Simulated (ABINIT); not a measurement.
# A GW chain in ABINIT: AgCl (Pm-3m)

Aim: the G0W0 gap of AgCl (Pm-3m) on LDA, step by step.

Method: LDA and many-body steps on it, plane waves, in ABINIT 10.8.3.

This is a report of a sequence of runs, with most program output left out.

## (1) Starting point

Symmetry: Pm-3m, No. 221, cubic system. Conventional cell: a = 3.434 Å, b = 3.434 Å, c = 3.434 Å, α = 90.00°, β = 90.00°, γ = 90.00°. Nearest to Ag lie 8 Cl at 2.97 Å. Nearest to Cl lie 8 Ag at 2.97 Å. Farther neighbours and most contacts between anions are not listed.

Structure file:

```cif
data_structure
_symmetry_space_group_name_H-M 'Pm-3m'
_symmetry_Int_Tables_number 221
_cell_length_a 3.4340
_cell_length_b 3.4340
_cell_length_c 3.4340
_cell_angle_alpha 90.000
_cell_angle_beta 90.000
_cell_angle_gamma 90.000
_cell_volume 40.49
loop_
_atom_site_label
_atom_site_type_symbol
_atom_site_symmetry_multiplicity
_atom_site_Wyckoff_symbol
_atom_site_fract_x
_atom_site_fract_y
_atom_site_fract_z
_atom_site_occupancy
Ag1 Ag 1 a 0.00000 0.00000 0.00000 1
Cl1 Cl 1 b 0.50000 0.50000 0.50000 1
```

The cell and positions are those that the Materials Project relaxed with its own functionals (PBE, PBE+U or r2SCAN), kept fixed. This is not the form that AgCl usually takes at ambient conditions.

## (2) Ground state

This step: ABINIT 10.8.3; DFT, LDA, plane waves, norm-conserving pseudopotentials.

The ground-state density comes first.

File run.abi:

```
acell 3*1.0 Angstrom
rprim 
  3.433973000000 0.000000000000 0.000000000000
  0.000000000000 3.433973000000 0.000000000000
  0.000000000000 0.000000000000 3.433973000000
ntypat 2
znucl 47 17
natom 2
typat 1 2
xred 
  0.000000000000 0.000000000000 0.000000000000
  0.500000000000 0.500000000000 0.500000000000
pp_dirpath "pseudos"
pseudos "Ag.upf, Cl.upf"
ecut 39
ngkpt 6 6 6
nshiftk 1
shiftk 0 0 0
kptopt 1
chksymbreak 0
nband 18
occopt 1
tolvrs 1e-10
nstep 60
prtwf 0
optforces 0
optstress 0
indata_prefix "in"
outdata_prefix "out"
tmpdata_prefix "tmp"
```

Command:

```
$ OMP_NUM_THREADS=1 mpirun -n 4 abinit run.abi > log
```

It took 8.7 s on 4 MPI ranks of Arm Neoverse V2, shared host; peak memory 0.33 GiB; 34 s of CPU time.

This step gave:

* total energy: -4663.9801 eV
* gap: 0.2732 eV
* k of the valence top: 0.5, 0, 0
* k of the conduction bottom: 0, 0, 0
* least direct gap: 1.787 eV

The gap is indirect, with the least direct gap 1.51 eV higher.

## (3) Bands along the symmetry lines

Levels along a band path, at the cheap level, show where the edges lie and whether the meshes to come will hold them.

File run.abi:

```
acell 3*1.0 Angstrom
rprim 
  3.433973000000 0.000000000000 0.000000000000
  0.000000000000 3.433973000000 0.000000000000
  0.000000000000 0.000000000000 3.433973000000
ntypat 2
znucl 47 17
natom 2
typat 1 2
xred 
  0.000000000000 0.000000000000 0.000000000000
  0.500000000000 0.500000000000 0.500000000000
pp_dirpath "pseudos"
pseudos "Ag.upf, Cl.upf"
ecut 39
iscf -2
irdden 1
kptopt 0
nkpt 50
kpt 
  0.00000000 0.00000000 0.00000000
  0.00000000 0.06250000 0.00000000
  0.00000000 0.12500000 0.00000000
  0.00000000 0.18750000 0.00000000
  0.00000000 0.25000000 0.00000000
  0.00000000 0.31250000 0.00000000
  0.00000000 0.37500000 0.00000000
  0.00000000 0.43750000 0.00000000
  0.00000000 0.50000000 0.00000000
  0.06250000 0.50000000 0.00000000
  0.12500000 0.50000000 0.00000000
  0.18750000 0.50000000 0.00000000
  0.25000000 0.50000000 0.00000000
  0.31250000 0.50000000 0.00000000
  0.37500000 0.50000000 0.00000000
  0.43750000 0.50000000 0.00000000
  0.50000000 0.50000000 0.00000000
  0.43750000 0.43750000 0.00000000
  0.37500000 0.37500000 0.00000000
  0.31250000 0.31250000 0.00000000
  0.25000000 0.25000000 0.00000000
  0.18750000 0.18750000 0.00000000
  0.12500000 0.12500000 0.00000000
  0.06250000 0.06250000 0.00000000
  0.00000000 0.00000000 0.00000000
  0.06250000 0.06250000 0.06250000
  0.12500000 0.12500000 0.12500000
  0.18750000 0.18750000 0.18750000
  0.25000000 0.25000000 0.25000000
  0.31250000 0.31250000 0.31250000
  0.37500000 0.37500000 0.37500000
  0.43750000 0.43750000 0.43750000
  0.50000000 0.50000000 0.50000000
  0.43750000 0.50000000 0.43750000
  0.37500000 0.50000000 0.37500000
  0.31250000 0.50000000 0.31250000
  0.25000000 0.50000000 0.25000000
  0.18750000 0.50000000 0.18750000
  0.12500000 0.50000000 0.12500000
  0.06250000 0.50000000 0.06250000
  0.00000000 0.50000000 0.00000000
  0.50000000 0.50000000 0.50000000
  0.50000000 0.50000000 0.43750000
  0.50000000 0.50000000 0.37500000
  0.50000000 0.50000000 0.31250000
  0.50000000 0.50000000 0.25000000
  0.50000000 0.50000000 0.18750000
  0.50000000 0.50000000 0.12500000
  0.50000000 0.50000000 0.06250000
  0.50000000 0.50000000 0.00000000
istwfk *1
nband 20
nbdbuf 2
tolwfr 1e-08
nstep 40
prtwf 0
prtvol 0
indata_prefix "in"
outdata_prefix "out"
tmpdata_prefix "tmp"
```

The job ended after 11 s (4 MPI ranks; peak memory 0.34 GiB; 43 s of CPU time).

This step gave:

| Item | Value |
| --- | --- |
| gap | 0.2732 eV |
| k of the valence top | 0, 0.5, 0 |
| k of the conduction bottom | 0, 0, 0 |
| least direct gap | 1.787 eV |

The gap is 0.273 eV, as in the run before at this level.

Electronic bands along the path, in eV, zero at the top of the highest filled band:

```tsv
point	band 10	band 11	band 12	band 13	band 14	band 15	band 16	band 17
Γ	-1.85	-1.51	-1.51	-1.51	0.27	9.17	9.17	13.34
halfway	-1.94	-1.82	-0.57	-0.57	2.25	8.36	9.16	11.08
X	-1.80	-1.47	0.00	0.00	4.62	5.28	9.14	9.69
halfway	-1.98	-1.52	-1.39	-0.35	3.79	6.51	9.24	10.50
M	-2.14	-2.14	-1.54	-0.87	2.52	8.67	8.67	10.33
halfway	-2.00	-1.66	-1.57	-0.42	3.49	7.51	9.28	10.58
Γ	-1.85	-1.51	-1.51	-1.51	0.27	9.17	9.17	13.34
halfway	-2.19	-1.98	-0.80	-0.80	3.68	8.04	8.04	9.99
R	-1.52	-0.19	-0.19	-0.19	4.51	4.51	4.51	6.39
halfway	-2.01	-1.90	-1.34	-0.16	3.79	6.66	6.74	11.96
X	-1.80	-1.47	0.00	0.00	4.62	5.28	9.14	9.69
jump to R	-1.52	-0.19	-0.19	-0.19	4.51	4.51	4.51	6.39
halfway	-1.53	-1.20	-1.20	-0.38	3.03	6.34	6.34	10.12
M	-2.14	-2.14	-1.54	-0.87	2.52	8.67	8.67	10.33
```

## (4) Empty states on the mesh, 4×4×4 mesh, 47 bands

The sums over transitions need many empty states on a uniform mesh; this step solves for them.

File run.abi:

```
acell 3*1.0 Angstrom
rprim 
  3.433973000000 0.000000000000 0.000000000000
  0.000000000000 3.433973000000 0.000000000000
  0.000000000000 0.000000000000 3.433973000000
ntypat 2
znucl 47 17
natom 2
typat 1 2
xred 
  0.000000000000 0.000000000000 0.000000000000
  0.500000000000 0.500000000000 0.500000000000
pp_dirpath "pseudos"
pseudos "Ag.upf, Cl.upf"
ecut 39
ngkpt 4 4 4
nshiftk 1
shiftk 0 0 0
kptopt 1
chksymbreak 0
iscf -2
irdden 1
istwfk *1
nband 47
nbdbuf 4
tolwfr 1e-09
nstep 60
prtvol 0
indata_prefix "in"
outdata_prefix "out"
tmpdata_prefix "tmp"
```

Run time: 8.4 s. Hardware: 4 MPI ranks; peak memory 0.31 GiB; 33 s of CPU time.

Numbers from this step:

| Item | Value |
| --- | --- |
| gap | 0.2732 eV |
| k of the valence top | 0.5, 0, 0 |
| k of the conduction bottom | 0, 0, 0 |
| least direct gap | 1.787 eV |
| k points computed | 10 |
| lowest point of the top converged band, above the valence top | 40.39 eV |

On this mesh the gap is 0.273 eV.

## (5) Screening, 4×4×4 mesh, 43 bands, screening to 108.8 eV

The RPA dielectric matrix is built and inverted for each q.

This step: RPA screening on LDA, plane waves, norm-conserving pseudopotentials.

run.abi, as its differences from that of step 4:

```diff
@@ -20,10 +20,11 @@
 chksymbreak 0
-iscf -2
-irdden 1
 istwfk *1
-nband 47
-nbdbuf 4
-tolwfr 1e-09
-nstep 60
-prtvol 0
+occopt 1
+irdwfk 1
+optdriver 3
+nband 43
+ecuteps 4
+inclvkb 2
+awtr 1
+symchi 1
 indata_prefix "in"
```

It took 8.1 s on 4 MPI ranks; peak memory 0.57 GiB; 32 s of CPU time.

Numbers from this step:

| Property | Result |
| --- | --- |
| ε∞ with local fields, on this mesh, along the program's q direction | 8.343 |
| the same without local fields | 8.758 |
| plasma frequency | 29.75 eV |
| plane waves in the screening matrix | 93 |

Local fields lower ε∞ by 5 %. On a Γ-centred mesh this coarse the value itself is usually too large, while a short band sum pulls it down.

## (6) Self-energy, 4×4×4 mesh, 43 bands, screening to 108.8 eV

The self-energy is evaluated for the states that the input lists, and the levels follow from it, in one-shot runs by the linearised quasiparticle equation.

This step: G0W0 on LDA, plane waves, norm-conserving pseudopotentials.

run.abi, as its differences from that of step 5:

```diff
@@ -23,8 +23,17 @@
 irdwfk 1
-optdriver 3
+optdriver 4
 nband 43
+gwcalctyp 0
+ecutsigx 39
+symsigma 1
+nkptgw 2
+kptgw 
+  0.5000000000 0.0000000000 0.0000000000
+  0.0000000000 0.0000000000 0.0000000000
+bdgw 
+  12 15
+  11 16
 ecuteps 4
-inclvkb 2
-awtr 1
-symchi 1
+irdscr 1
+ppmodel 1
 indata_prefix "in"
```

The job ended after 3.2 s (4 MPI ranks; peak memory 0.5 GiB; 12 s of CPU time).

This step gave:

```
G0W0 gap on the points computed              : 1.745 eV
starting gap on the mesh                     : 0.2732 eV
k of the valence top                         : 0.5, 0, 0
k of the conduction bottom                   : 0, 0, 0
Z at the valence top                         : 0.785
Z at the conduction bottom                   : 0.819
least direct G0W0 gap on the computed points : 3.309 eV
```

The gap on the mesh goes from 0.27 eV to 1.74 eV, a correction of +1.47 eV.

Limits: finite bands, cutoff and mesh; d shell near the gap, gap tends to lie low; no spin-orbit coupling; coarse k mesh. v1 is the top filled band, c1 the lowest empty one. Levels before and after the correction, in eV, zero at the valence-band top of each column:

```tsv
	conduction bottom	valence top
Kohn-Sham	0.27	0.00
G0W0	1.75	0.00
```

```tsv
	level	energy (eV)
Kohn-Sham	(0.5 0 0) v2-v1	0.000
Kohn-Sham	(0.5 0 0) c1	4.617
Kohn-Sham	(0.5 0 0) c2	5.281
Kohn-Sham	Γ v3-v1	-1.514
Kohn-Sham	Γ c1	0.273
Kohn-Sham	Γ c2-c3	9.173
G0W0	(0.5 0 0) v2-v1	0.000
G0W0	(0.5 0 0) c1	6.004
G0W0	(0.5 0 0) c2	7.014
G0W0	Γ v3-v1	-1.564
G0W0	Γ c1	1.745
G0W0	Γ c2-c3	10.723
```

## (7) Where the time went

Times are wall times on 4 MPI ranks of Arm Neoverse V2, shared host, good to a factor of about two.

```tsv
step	time	share	memory (GiB)
ground state	8.7 s	22 %	0.33
bands along the symmetry lines	11 s	28 %	0.34
empty states on the mesh	8.4 s	21 %	0.31
screening	8.1 s	21 %	0.57
self-energy	3.2 s	8 %	0.5
```

## (8) Results

| Item | Value |
| --- | --- |
| LDA gap | 0.27 eV, indirect |
| G0W0 gap on the mesh | 1.74 eV |
| GW settings | 4×4×4 mesh, 43 bands, screening to 108.8 eV, Godby-Needs plasmon pole |
| known limits | not at the basis limit; d shell near the gap, gap tends to lie low; no spin-orbit coupling; coarse k mesh |

**Reading.** G0W0 moves the gap on the mesh from 0.27 eV to 1.74 eV (+1.47 eV), with Z of 0.79 and 0.82 at the edges. Local fields lower the RPA ε∞ on this mesh from 8.76 to 8.34; a Γ-centred mesh this coarse tends to raise both, most where the direct gap is narrow, while a short band sum lowers them. Only 2 of the mesh's irreducible points were corrected, so a valley elsewhere could overtake. Bands and cutoff are finite, so the gap is not at the basis limit. The miss can reach some tenths of an eV and take either sign; the mesh is an error of its own. In the G0W0 run levels were corrected at 2 k points alone, so a gap called «on the mesh» is the least over those, and an edge elsewhere would be missed. The 4×4×4 mesh is coarse for this cell, which bears on the long-range parts of exchange and screening. A d shell, filled or nearly so, lies near the gap. One-shot GW converges very slowly in bands there, not always from below, and on a semilocal start the gap tends to come out low; starts rich in exact exchange can overshoot instead. The many-body steps are scalar-relativistic: spin-orbit coupling is not in them.

[Paths, hosts, dates, memory and timing lines, banners, echoed tables and standing remarks are left out of the program output.]

[Logs are printed without paths, hosts, clocks, repeated set-up lines and the standing remarks that a program may print on its own settings, such as how far it seeks lower states.]

[Runs of the session that timed out or met a known fault of the program may be left out.]

[Hosts, paths, dates, database ids (printed as entryN), source tags and the programs' standing remarks are cut or masked in the printed files.]

[G0W0 gaps are taken among the corrected bands and points alone; a level outside them can change the order at an edge.]

[Where the unnamed code stands beside ABINIT at settings called matched, ABINIT's density can come from a denser mesh and the files from another edition; pairs whose starting gaps differed by over 0.03 eV were left out, so agreement reads better than it is.]
